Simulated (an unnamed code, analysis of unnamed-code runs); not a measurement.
## The antisite P_B in BP (F-43m) at charge 0

How does the lattice of BP (F-43m) respond to P_B at charge 0, and which states lie at the filling edge? The model is a cell of 64 host atoms with 1 B taken out and 1 P put in.

Calculated with the unnamed code; plane-wave PAW DFT, LDA; relaxation and single points of a defect supercell.

## Step 1: The structure

The cell holds 64 atoms: 31 B and 33 P. Its edges and angles: a = 8.981 Å, b = 8.981 Å, c = 8.981 Å, α = 90.0°, β = 90.0°, γ = 90.0°. It derives from BP (space group F-43m). Nearest the centre at fractional (0.500, 0.500, 0.500): P57 at 0.00 Å, P8 at 1.94 Å, P53 at 1.94 Å, P31 at 1.94 Å, P46 at 1.94 Å, B27 at 3.18 Å, B19 at 3.18 Å, B12 at 3.18 Å.

The host's dielectric constants go in as inputs: 9.30 for the electrons alone, 9.45 with the ions, computed on the host (DFPT, PBEsol, on the LDA cell), and a cell off the functional's own equilibrium shifts the ionic part.

The cell's shortest repeat is 9.0 Å.

The run is spin-polarised, with the moment locked to 2 μB.

## Step 2: Relaxing the atoms, LDA

Random displacements of about 0.05 Å break the site symmetry at the start, so that the relaxation can reach a distorted minimum if there is one. Forces are taken at the zone centre alone. The moment is locked at 2 μB to get this spin state; other moments, where tried, are runs of their own.

The input, q0_M2.relax_smeared/input.yaml:

```yaml
crystal:
  lattice:
    - [8.98063008, 0.0, 0.0]
    - [0.0, 0.0, -8.98063008]
    - [0.0, 8.98063008, 0.0]
  atoms:
    - { symbol: B, position: [0.0, 0.0, 0.0] }
    - { symbol: B, position: [0.0, 0.25, 0.25] }
    - { symbol: B, position: [0.25, 0.0, 0.25] }
    - { symbol: B, position: [0.25, 0.25, 0.0] }
    - { symbol: P, position: [0.125, 0.125, 0.375] }
    - { symbol: P, position: [0.125, 0.375, 0.125] }
    - { symbol: P, position: [0.375, 0.125, 0.125] }
    - { symbol: P, position: [0.375, 0.375, 0.375] }
    - { symbol: B, position: [0.0, 0.0, 0.5] }
    - { symbol: B, position: [0.0, 0.25, 0.75] }
    - { symbol: B, position: [0.25, 0.0, 0.75] }
    - { symbol: B, position: [0.25, 0.25, 0.5] }
    - { symbol: P, position: [0.125, 0.125, 0.875] }
    - { symbol: P, position: [0.125, 0.375, 0.625] }
    - { symbol: P, position: [0.375, 0.125, 0.625] }
    - { symbol: P, position: [0.375, 0.375, 0.875] }
    - { symbol: B, position: [0.0, 0.5, 0.0] }
    - { symbol: B, position: [0.0, 0.75, 0.25] }
    - { symbol: B, position: [0.25, 0.5, 0.25] }
    - { symbol: B, position: [0.25, 0.75, 0.0] }
    - { symbol: P, position: [0.125, 0.625, 0.375] }
    - { symbol: P, position: [0.125, 0.875, 0.125] }
    - { symbol: P, position: [0.375, 0.625, 0.125] }
    - { symbol: P, position: [0.375, 0.875, 0.375] }
    - { symbol: B, position: [0.0, 0.5, 0.5] }
    - { symbol: B, position: [0.0, 0.75, 0.75] }
    - { symbol: B, position: [0.25, 0.5, 0.75] }
    - { symbol: B, position: [0.25, 0.75, 0.5] }
    - { symbol: P, position: [0.125, 0.625, 0.875] }
    - { symbol: P, position: [0.125, 0.875, 0.625] }
    - { symbol: P, position: [0.375, 0.625, 0.625] }
    - { symbol: P, position: [0.375, 0.875, 0.875] }
    - { symbol: B, position: [0.5, 0.0, 0.0] }
    - { symbol: B, position: [0.5, 0.25, 0.25] }
    - { symbol: B, position: [0.75, 0.0, 0.25] }
    - { symbol: B, position: [0.75, 0.25, 0.0] }
    - { symbol: P, position: [0.625, 0.125, 0.375] }
    - { symbol: P, position: [0.625, 0.375, 0.125] }
    - { symbol: P, position: [0.875, 0.125, 0.125] }
    - { symbol: P, position: [0.875, 0.375, 0.375] }
    - { symbol: B, position: [0.5, 0.0, 0.5] }
    - { symbol: B, position: [0.5, 0.25, 0.75] }
    - { symbol: B, position: [0.75, 0.0, 0.75] }
    - { symbol: B, position: [0.75, 0.25, 0.5] }
    - { symbol: P, position: [0.625, 0.125, 0.875] }
    - { symbol: P, position: [0.625, 0.375, 0.625] }
    - { symbol: P, position: [0.875, 0.125, 0.625] }
    - { symbol: P, position: [0.875, 0.375, 0.875] }
    - { symbol: B, position: [0.5, 0.5, 0.0] }
    - { symbol: B, position: [0.5, 0.75, 0.25] }
    - { symbol: B, position: [0.75, 0.5, 0.25] }
    - { symbol: B, position: [0.75, 0.75, 0.0] }
    - { symbol: P, position: [0.625, 0.625, 0.375] }
    - { symbol: P, position: [0.625, 0.875, 0.125] }
    - { symbol: P, position: [0.875, 0.625, 0.125] }
    - { symbol: P, position: [0.875, 0.875, 0.375] }
    - { symbol: P, position: [0.5, 0.5, 0.5] }
    - { symbol: B, position: [0.5, 0.75, 0.75] }
    - { symbol: B, position: [0.75, 0.5, 0.75] }
    - { symbol: B, position: [0.75, 0.75, 0.5] }
    - { symbol: P, position: [0.625, 0.625, 0.875] }
    - { symbol: P, position: [0.625, 0.875, 0.625] }
    - { symbol: P, position: [0.875, 0.625, 0.625] }
    - { symbol: P, position: [0.875, 0.875, 0.875] }
  host:
    repeats: [2, 2, 2]
    atoms:
      - { symbol: B, position: [0.0, 0.0, 0.0] }
      - { symbol: B, position: [0.0, 0.5, 0.5] }
      # ... 6 more atoms of the perfect host
basis:
  ecutwfc: 420
  xc_grid: 2
hamiltonian:
  xc: lda
kpoints:
  mp_grid: { grid: [1, 1, 1] }
magnetization:
  spin_polarized: true
  initial_magnetization: 2
  spin_locking: { lock_magnetization: hard }
scf:
  occupations: { method: fermi_dirac, width: 0.01 }
  max_iter: 80
output:
  forces: true
  charged_corrections:
    epsilon: 9.3
    static_epsilon: 9.45
    defect_position: [0.5, 0.5, 0.5]
relax:
  f_tol: 0.01
  max_steps: 80
  random_displacement: { amplitude: 0.05, seed: 1363 }
checkpoint:
  write: "../q0_M2.relax_smeared.run"
  compress: false
  write_wavefunctions: true
  write_every: 100000
```

The run is started by

```
> dft run input.yaml --threads 4 --pin off --max-ram 7536MiB --backend cpu --events-out ev --progress --plain --runs-dir out
```

Numbers of over 12 decimals in the logs are rounded to 6 here.

Log:

```text
[... repeated set-up lines and file paths are left out, and long positions are rounded to six places ...]
Engine: dft, aarch64-unknown-linux-gnu
Pseudopotentials: kind: paw
Pseudopotential: B, paw, valence charge 3, recommended cutoff 420 eV (normal), B.paw
Pseudopotential: P, paw, valence charge 5, recommended cutoff 420 eV (normal), P.paw
Functional definition: SPW92
  exchange = slater_x
  correlation = pw_c
Crystal: 64 atoms, lattice volume = 724.303 Å³
Basis set: ecut = 420 eV, 14147 PW (Γ), exchange–correlation on 128×128×128 points (8 copies of the dense FFT grid, shifted against one another)
Bands: 194, of which v1, the nominal top of the filled ones, is band 129 counted from 1 (128 counted from 0)
Symmetry: 1 space group operations
k-points: 1
Non-local potential: B, projectors of the file, l = 0: 2, l = 1: 2, l = 2: 1
Non-local potential: P, projectors of the file, l = 0: 2, l = 1: 2, l = 2: 2
PAW form: soft (Blöchl's): semilocal exchange-correlation on the pseudo side does not see the compensation charge
PAW frozen core: B, regenerated for the run's functional, and the local potential with it (the file was generated under x = pbe(κ = 0.804, μ = 0.219515), c = pbe(β = 0.066725))
PAW frozen core: P, regenerated for the run's functional, and the local potential with it (the file was generated under x = pbe(κ = 0.804, μ = 0.219515), c = pbe(β = 0.066725))
PAW one-centre angular grid: B, 110 points (default); XC on 64 Gauss nodes
PAW one-centre angular grid: P, 110 points (default); XC on 64 Gauss nodes
Initial density: superposition of atomic densities (chi_scale 0.1, normalization cell)
Starting moments: Σ|m| = 2 μB on 64 of 64 sites
Initial wavefunctions: pseudopotential atomic-orbital guess
Functional: x = slater, c = lda
SCF iter   1: F=—  HF=-28642.708221 eV  |F-HF|=—  |Δ(HF+E_count)|=         —  Δρ=4.96e-2 (↑4.87e-2 ↓4.96e-2)  dr2=7.87e1  dr2_m=1.99e-2  M=2.000 μB ∫|m|=2.001 μB  β_m=0.30  ethr=3.10e-3  ⟨swp⟩=7.5  Hψ=1947  notcnv=0  defer=62
preconditioner: auto → Resta (q_TF=auto, 2.297 Å⁻¹)  ε∞=5.0  [insulator: Δε(μ)=0.066 eV  Ē_g=11.148 eV  σ=0.010 eV  W_gap=0.93  n_scr=146 (ndim 8)  ℏωp=22.2 eV  f_vac=0.000  D(μ)=8.17/eV (n_scr^D=32)  ε∞_Penn≈5.0]
spin=Collinear: Resta preconditioning applied to the charge; magnetization (m = ρ↑ − ρ↓) channel mixes plain (no charge-response kernel on spin).
SCF iter   2: F=—  HF=-28626.331147 eV  |F-HF|=—  |Δ(HF+E_count)|=    1.64e1  Δρ=3.27e-2 (↑3.20e-2 ↓3.27e-2)  dr2=3.19e1  dr2_m=1.95e-2  M=2.000 μB ∫|m|=2.002 μB  β_m=0.55  ethr=3.10e-3  ⟨swp⟩=2.5  Hψ=707  notcnv=0  defer=114
SCF iter   3: F=—  HF=-28614.701324 eV  |F-HF|=—  |Δ(HF+E_count)|=    1.16e1  Δρ=6.08e-3 (↑5.89e-3 ↓6.08e-3)  dr2=1.11e0  dr2_m=1.39e-3  M=2.000 μB ∫|m|=2.013 μB  β_m=0.68  ethr=3.10e-3  ⟨swp⟩=3.0  Hψ=562  notcnv=0  defer=114
SCF iter   4: F=—  HF=-28614.346181 eV  |F-HF|=—  |Δ(HF+E_count)|=   3.55e-1  Δρ=1.45e-3 (↑1.45e-3 ↓1.18e-3)  dr2=8.50e-2  dr2_m=9.32e-4  M=2.000 μB ∫|m|=2.027 μB  β_m=0.69  ethr=4.30e-4  ⟨swp⟩=3.5  Hψ=724  notcnv=0  defer=114
SCF iter   5: F=—  HF=-28614.338137 eV  |F-HF|=—  |Δ(HF+E_count)|=   8.04e-3  Δρ=5.59e-4 (↑5.59e-4 ↓5.22e-4)  dr2=7.48e-3  dr2_m=6.53e-5  M=2.000 μB ∫|m|=2.024 μB  β_m=0.82  ethr=3.30e-5  ⟨swp⟩=3.5  Hψ=472  notcnv=0  defer=114
SCF iter   6: F=—  HF=-28614.338984 eV  |F-HF|=—  |Δ(HF+E_count)|=   8.47e-4  Δρ=1.21e-4 (↑1.21e-4 ↓1.12e-4)  dr2=5.97e-4  dr2_m=2.73e-6  M=2.000 μB ∫|m|=2.026 μB  β_m=0.82  ethr=2.90e-6  ⟨swp⟩=4.0  Hψ=653  notcnv=0  defer=114
SCF iter   7: F=—  HF=-28614.339629 eV  |F-HF|=—  |Δ(HF+E_count)|=   6.45e-4  Δρ=3.22e-5 (↑3.22e-5 ↓2.71e-5)  dr2=3.50e-5  dr2_m=6.53e-7  M=2.000 μB ∫|m|=2.026 μB  β_m=0.81  ethr=2.31e-7  ⟨swp⟩=2.0  Hψ=412  notcnv=0  defer=114
SCF iter   8: F=—  HF=-28614.339626 eV  |F-HF|=—  |Δ(HF+E_count)|=   2.95e-6  Δρ=9.54e-6 (↑9.54e-6 ↓6.26e-6)  dr2=2.40e-6  dr2_m=8.01e-8  M=2.000 μB ∫|m|=2.026 μB  β_m=0.84  ethr=9.69e-10  ⟨swp⟩=4.0  Hψ=1365  notcnv=0
SCF iter   9: F=—  HF=-28614.339626 eV  |F-HF|=—  |Δ(HF+E_count)|=   4.16e-8  Δρ=3.32e-6 (↑3.32e-6 ↓1.75e-6)  dr2=2.89e-7  dr2_m=1.31e-8  M=2.000 μB ∫|m|=2.026 μB  β_m=0.86  ethr=9.30e-10  ⟨swp⟩=4.0  Hψ=916  notcnv=0
SCF iter  10: F=-28614.339626 eV  HF=-28614.339626 eV  |F-HF|=1.60e-8  |Δ(HF+E_count)|=   1.97e-8  Δρ=6.81e-7 (↑6.81e-7 ↓5.54e-7)  dr2=2.45e-8  dr2_m=3.01e-10  M=2.000 μB ∫|m|=2.026 μB  ethr=1.12e-10  ⟨swp⟩=3.0  Hψ=658  notcnv=0
SCF 1 converged in 10 iterations: F = -28614.339626 eV  dr2 = 2.45e-8
  greatest PAW one-centre occupation: 0.791 electrons in one spin orbital (limit 2), on the P atom at site 30 (counted from 0), in its partial waves of l = 0
relax step   1: F+E_penalty+E_count = -28614.33962613 eV  Δ(F+E_penalty+E_count) = +0.000e0 eV  max|allowed force component| = 4.246e0 eV/Å  Δτ_max = 0.0000 Å  (10 SCF iters, dr2 threshold 2.50e-6 eV, accepted)
[... the SCF cycles and remarks between the steps are left out from here to the last step ...]
relax step   2: F+E_penalty+E_count = -28617.67560155 eV  Δ(F+E_penalty+E_count) = -3.336e0 eV  max|allowed force component| = 1.454e0 eV/Å  Δτ_max = 0.1934 Å  (7 SCF iters, dr2 threshold 1.00e-4 eV, accepted)
relax step   3: F+E_penalty+E_count = -28617.62192733 eV  Δ(F+E_penalty+E_count) = +5.367e-2 eV  max|allowed force component| = 1.495e0 eV/Å  Δτ_max = 0.2000 Å  (5 SCF iters, dr2 threshold 1.00e-4 eV, rejected (line search))
relax step   4: F+E_penalty+E_count = -28618.30733355 eV  Δ(F+E_penalty+E_count) = -6.317e-1 eV  max|allowed force component| = 4.366e-1 eV/Å  Δτ_max = 0.0843 Å  (8 SCF iters, accepted)
relax step   5: F+E_penalty+E_count = -28618.32969976 eV  Δ(F+E_penalty+E_count) = -2.237e-2 eV  max|allowed force component| = 1.257e-1 eV/Å  Δτ_max = 0.0374 Å  (5 SCF iters, dr2 threshold 1.72e-5 eV, accepted)
relax step   6: F+E_penalty+E_count = -28618.33172669 eV  Δ(F+E_penalty+E_count) = -2.027e-3 eV  max|allowed force component| = 1.759e-2 eV/Å  Δτ_max = 0.0140 Å  (5 SCF iters, dr2 threshold 1.31e-6 eV, accepted)
relax step   7: F+E_penalty+E_count = -28618.33192464 eV  Δ(F+E_penalty+E_count) = -1.980e-4 eV  max|allowed force component| = 1.061e-2 eV/Å  Δτ_max = 0.0023 Å  (5 SCF iters, accepted)
SCF iter   1: F=—  HF=-28618.331286 eV  |F-HF|=—  |Δ(HF+E_count)|=         —  Δρ=3.30e-5 (↑3.30e-5 ↓2.93e-5)  dr2=2.45e-5  dr2_m=7.50e-7  M=2.000 μB ∫|m|=2.042 μB  β_m=0.30  ethr=8.17e-8  ⟨swp⟩=4.5  Hψ=912  notcnv=0  defer=114
SCF iter   2: F=—  HF=-28618.331949 eV  |F-HF|=—  |Δ(HF+E_count)|=   6.63e-4  Δρ=2.29e-5 (↑2.29e-5 ↓2.06e-5)  dr2=9.92e-6  dr2_m=3.63e-7  M=2.000 μB ∫|m|=2.042 μB  β_m=0.59  ethr=9.49e-9  ⟨swp⟩=1.5  Hψ=449  notcnv=0  defer=114
SCF iter   3: F=—  HF=-28618.331946 eV  |F-HF|=—  |Δ(HF+E_count)|=   2.07e-6  Δρ=3.86e-6 (↑3.86e-6 ↓3.43e-6)  dr2=2.12e-7  dr2_m=1.29e-8  M=2.000 μB ∫|m|=2.042 μB  β_m=0.71  ethr=3.85e-9  ⟨swp⟩=2.5  Hψ=582  notcnv=0  defer=114
SCF iter   4: F=-28618.331946 eV  HF=-28618.331946 eV  |F-HF|=1.02e-9  |Δ(HF+E_count)|=   2.27e-8  Δρ=5.57e-7 (↑5.57e-7 ↓5.40e-7)  dr2=6.76e-9  dr2_m=2.48e-10  M=2.000 μB ∫|m|=2.042 μB  ethr=3.88e-11  ⟨swp⟩=4.0  Hψ=987  notcnv=0
SCF 8 converged in 4 iterations: F = -28618.331946 eV  dr2 = 6.76e-9
relax step   8: F+E_penalty+E_count = -28618.33194647 eV  Δ(F+E_penalty+E_count) = -2.182e-5 eV  max|allowed force component| = 2.935e-3 eV/Å  Δτ_max = 0.0009 Å  (4 SCF iters, accepted)
NSCF: frozen V_eff on 1 k-points
the band table was solved once a step of the walk had ended and its energy, with any forces and stress, was formed, with the checks that follow a solve (2037 applications of the Hamiltonian). They found nothing against the state; [...]
SCF converged after 4 iterations
Magnetization: 2.0000 μB (130.0000 up, 128.0000 down)
Absolute magnetization: 2.0449 μB (∫|ρ↑−ρ↓|, with the PAW one-centre terms)
Spin contamination: 0.0009 ħ² per cell (⟨S²⟩ above its minimum at these occupations)
Per-site moments (μB) at R_I (Å): [(0.0052421, 0.803904), (0.00426428, 0.801600), (0.00265989, 0.800428), [... 61 left out ...]
Free energy (F): -28618.331946 eV
Harris-Foulkes:  -28618.331946 eV  (|F-HF|=1.02e-9)
Internal energy: -28618.331763 eV  (E = F + TS)
E sigma→0 (E₀):  -28618.331854 eV
Entropy (-TS):   -0.000184 eV (-0.003 meV/atom)
Fermi energy:    10.534377 (↑ 10.761865, ↓ 10.013714) eV
--- Per-component energies (eV) ---
  E_band       = 794.943135
  E_kinetic    = 4023.704448
  E_local      = -2190.309999  (includes V_loc(G=0)·N_el)
  E_nonlocal   = 1528.940015
  E_hartree    = 541.778678
  E_xc         = -3077.699149
  E_vxc        = -3275.665599  (∫ρ·V_xc dr)
  E_paw        = -20077.590237  (= ΣΔE_a)
  E_vpaw       = -375.283150  (= ΣTr[D̂ρ^β])
  E_aug_tail   = -0.000010  (compensation charges beyond the density's cutoff)
  E_ewald      = -9372.448970
  E_core_change = 5.293462  (= ΣΔE_core)
  E_smearing   = -0.000184  (= −TS)
  E_closure    = -0.000000  (closes the sum)
  Σ components = -28618.331946   (vs F -28618.331946, Δ=0.00e0)
--- Forces (eV/Å), atoms counted from 1 ---
  atom   1  B     -0.00002786    -0.00028660     0.00008306
  atom   2  B      0.00041592     0.00010606    -0.00034400
  [... 5 atoms left out ...]
  atom   8  P     -0.00293490    -0.00097380     0.00072731
  [... 3 atoms left out ...]
  atom  12  B      0.00016466    -0.00012375    -0.00023721
  [... 6 atoms left out ...]
  atom  19  B      0.00027206     0.00047438     0.00056765
  [... 7 atoms left out ...]
  atom  27  B     -0.00014797     0.00007589     0.00066825
  [... 3 atoms left out ...]
  atom  31  P     -0.00036589    -0.00124574     0.00140619
  [... 10 atoms left out ...]
  atom  42  B      0.00041588    -0.00027965     0.00009583
  [... 1 atom left out ...]
  atom  44  B     -0.00107510    -0.00049875    -0.00002285
  [... 1 atom left out ...]
  atom  46  P      0.00130834    -0.00028626    -0.00023032
  [... 6 atoms left out ...]
  atom  53  P      0.00103379     0.00031684     0.00095475
  [... 3 atoms left out ...]
  atom  57  P      0.00089971     0.00189260    -0.00216868
  [... 7 atoms left out ...]
  max |Σ_I F_I| component: 3.54e-6 eV/Å
--- Band table (eV) ---
  k-point 0 ↑: bands = ["-6.2995", "-5.1528", "-4.6915", "-4.6914", [... 186 left out ...] "16.1361", "16.1872", "16.1935", "16.1936"]
  k-point 0 ↓: bands = ["-6.2329", "-5.0724", "-4.6441", "-4.6441", [... 186 left out ...] "16.1629", "16.2268", "16.2268", "16.2362"]
--- Relaxed structure (8 steps of the walk, 7 accepted, 0 SCFs on fresh bases) ---
  F+E_penalty+E_count = -28618.33194647 eV   max|allowed force component| = 2.935e-3 eV/Å
  atoms:
    - { symbol: B, position: [-0.000226, -6.200994693518845e-5, 0.000600] }
    - { symbol: B, position: [-0.000432, 0.250264, 0.250928] }
    [... 5 atoms left out ...]
    - { symbol: P, position: [0.359370, 0.360586, 0.361250] }
    [... 3 atoms left out ...]
    - { symbol: B, position: [0.246186, 0.247731, 0.501492] }
    [... 6 atoms left out ...]
    - { symbol: B, position: [0.246185, 0.500831, 0.248392] }
    [... 7 atoms left out ...]
    - { symbol: B, position: [0.247295, 0.498761, 0.753084] }
    [... 3 atoms left out ...]
    - { symbol: P, position: [0.361886, 0.637859, 0.638514] }
    [... 10 atoms left out ...]
    - { symbol: B, position: [0.498863, 0.247726, 0.754200] }
    [... 1 atom left out ...]
    - { symbol: B, position: [0.751781, 0.247934, 0.499918] }
    [... 1 atom left out ...]
    - { symbol: P, position: [0.639099, 0.360581, 0.641032] }
    [... 6 atoms left out ...]
    - { symbol: P, position: [0.639105, 0.640383, 0.361243] }
    [... 3 atoms left out ...]
    - { symbol: P, position: [0.505919, 0.493767, 0.494425] }
    [... 7 atoms left out ...]
```

The job ended after 46 s (4 threads of Arm Neoverse V1, shared host; peak memory 1.1 GiB).

Step by step:

```
step  energy less that of the first step (eV)  largest force component (eV/Å)
   1                                   0.0000                          4.2463
   2                                  -3.3360                          1.4537
   3                                  -3.2823                          1.4950
   4                                  -3.9677                          0.4366
   5                                  -3.9901                          0.1257
   6                                  -3.9921                          0.0176
   7                                  -3.9923                          0.0106
   8                                  -3.9923                          0.0029
```

Relaxation step 3 was tried and not accepted.

The atoms that moved most (Å, from the sites as typed, ahead of the random displacement, the mean shift of all atoms taken out):

```
atom      dx      dy      dz  length
 P53   0.128  -0.128  -0.140   0.228
 P46   0.128   0.140   0.128   0.228
  P8  -0.139  -0.128   0.128   0.228
 P31  -0.117   0.117  -0.117   0.203
 P57   0.054  -0.054   0.054   0.094
 B42  -0.009   0.033   0.019   0.039
 B50  -0.009  -0.019  -0.033   0.039
 B60   0.019   0.009  -0.033   0.039
```

The largest force component ends at 0.0029 eV/Å, within the tolerance of 0.01 eV/Å. The energy fell by 3.99 eV, counted from the randomly displaced start.

Neighbours of P57 at the end:

```
atom  distance (Å)
  P8         2.143
 P46         2.144
 P53         2.144
 P31         2.241
 B34         3.123
 B44         3.123
 B51         3.123
 B19         3.214
 B12         3.214
 B50         3.214
 B42         3.214
 B59         3.214
 B60         3.214
```

[end of part 1 of 2]

[Logs are printed without paths, hosts, clocks, repeated set-up lines and the standing remarks that a program may print on its own settings, such as how far it seeks lower states.]

[Hosts, paths, dates, database ids (printed as entryN), source tags and the programs' standing remarks are cut or masked in the printed files.]

[A defect's name tells the site on which it was built; relaxed atoms can leave that site.]

[For some hosts the program warned that the k-mesh of the response run may be too coarse for force constants and the static dielectric constant; such warnings are not shown here.]
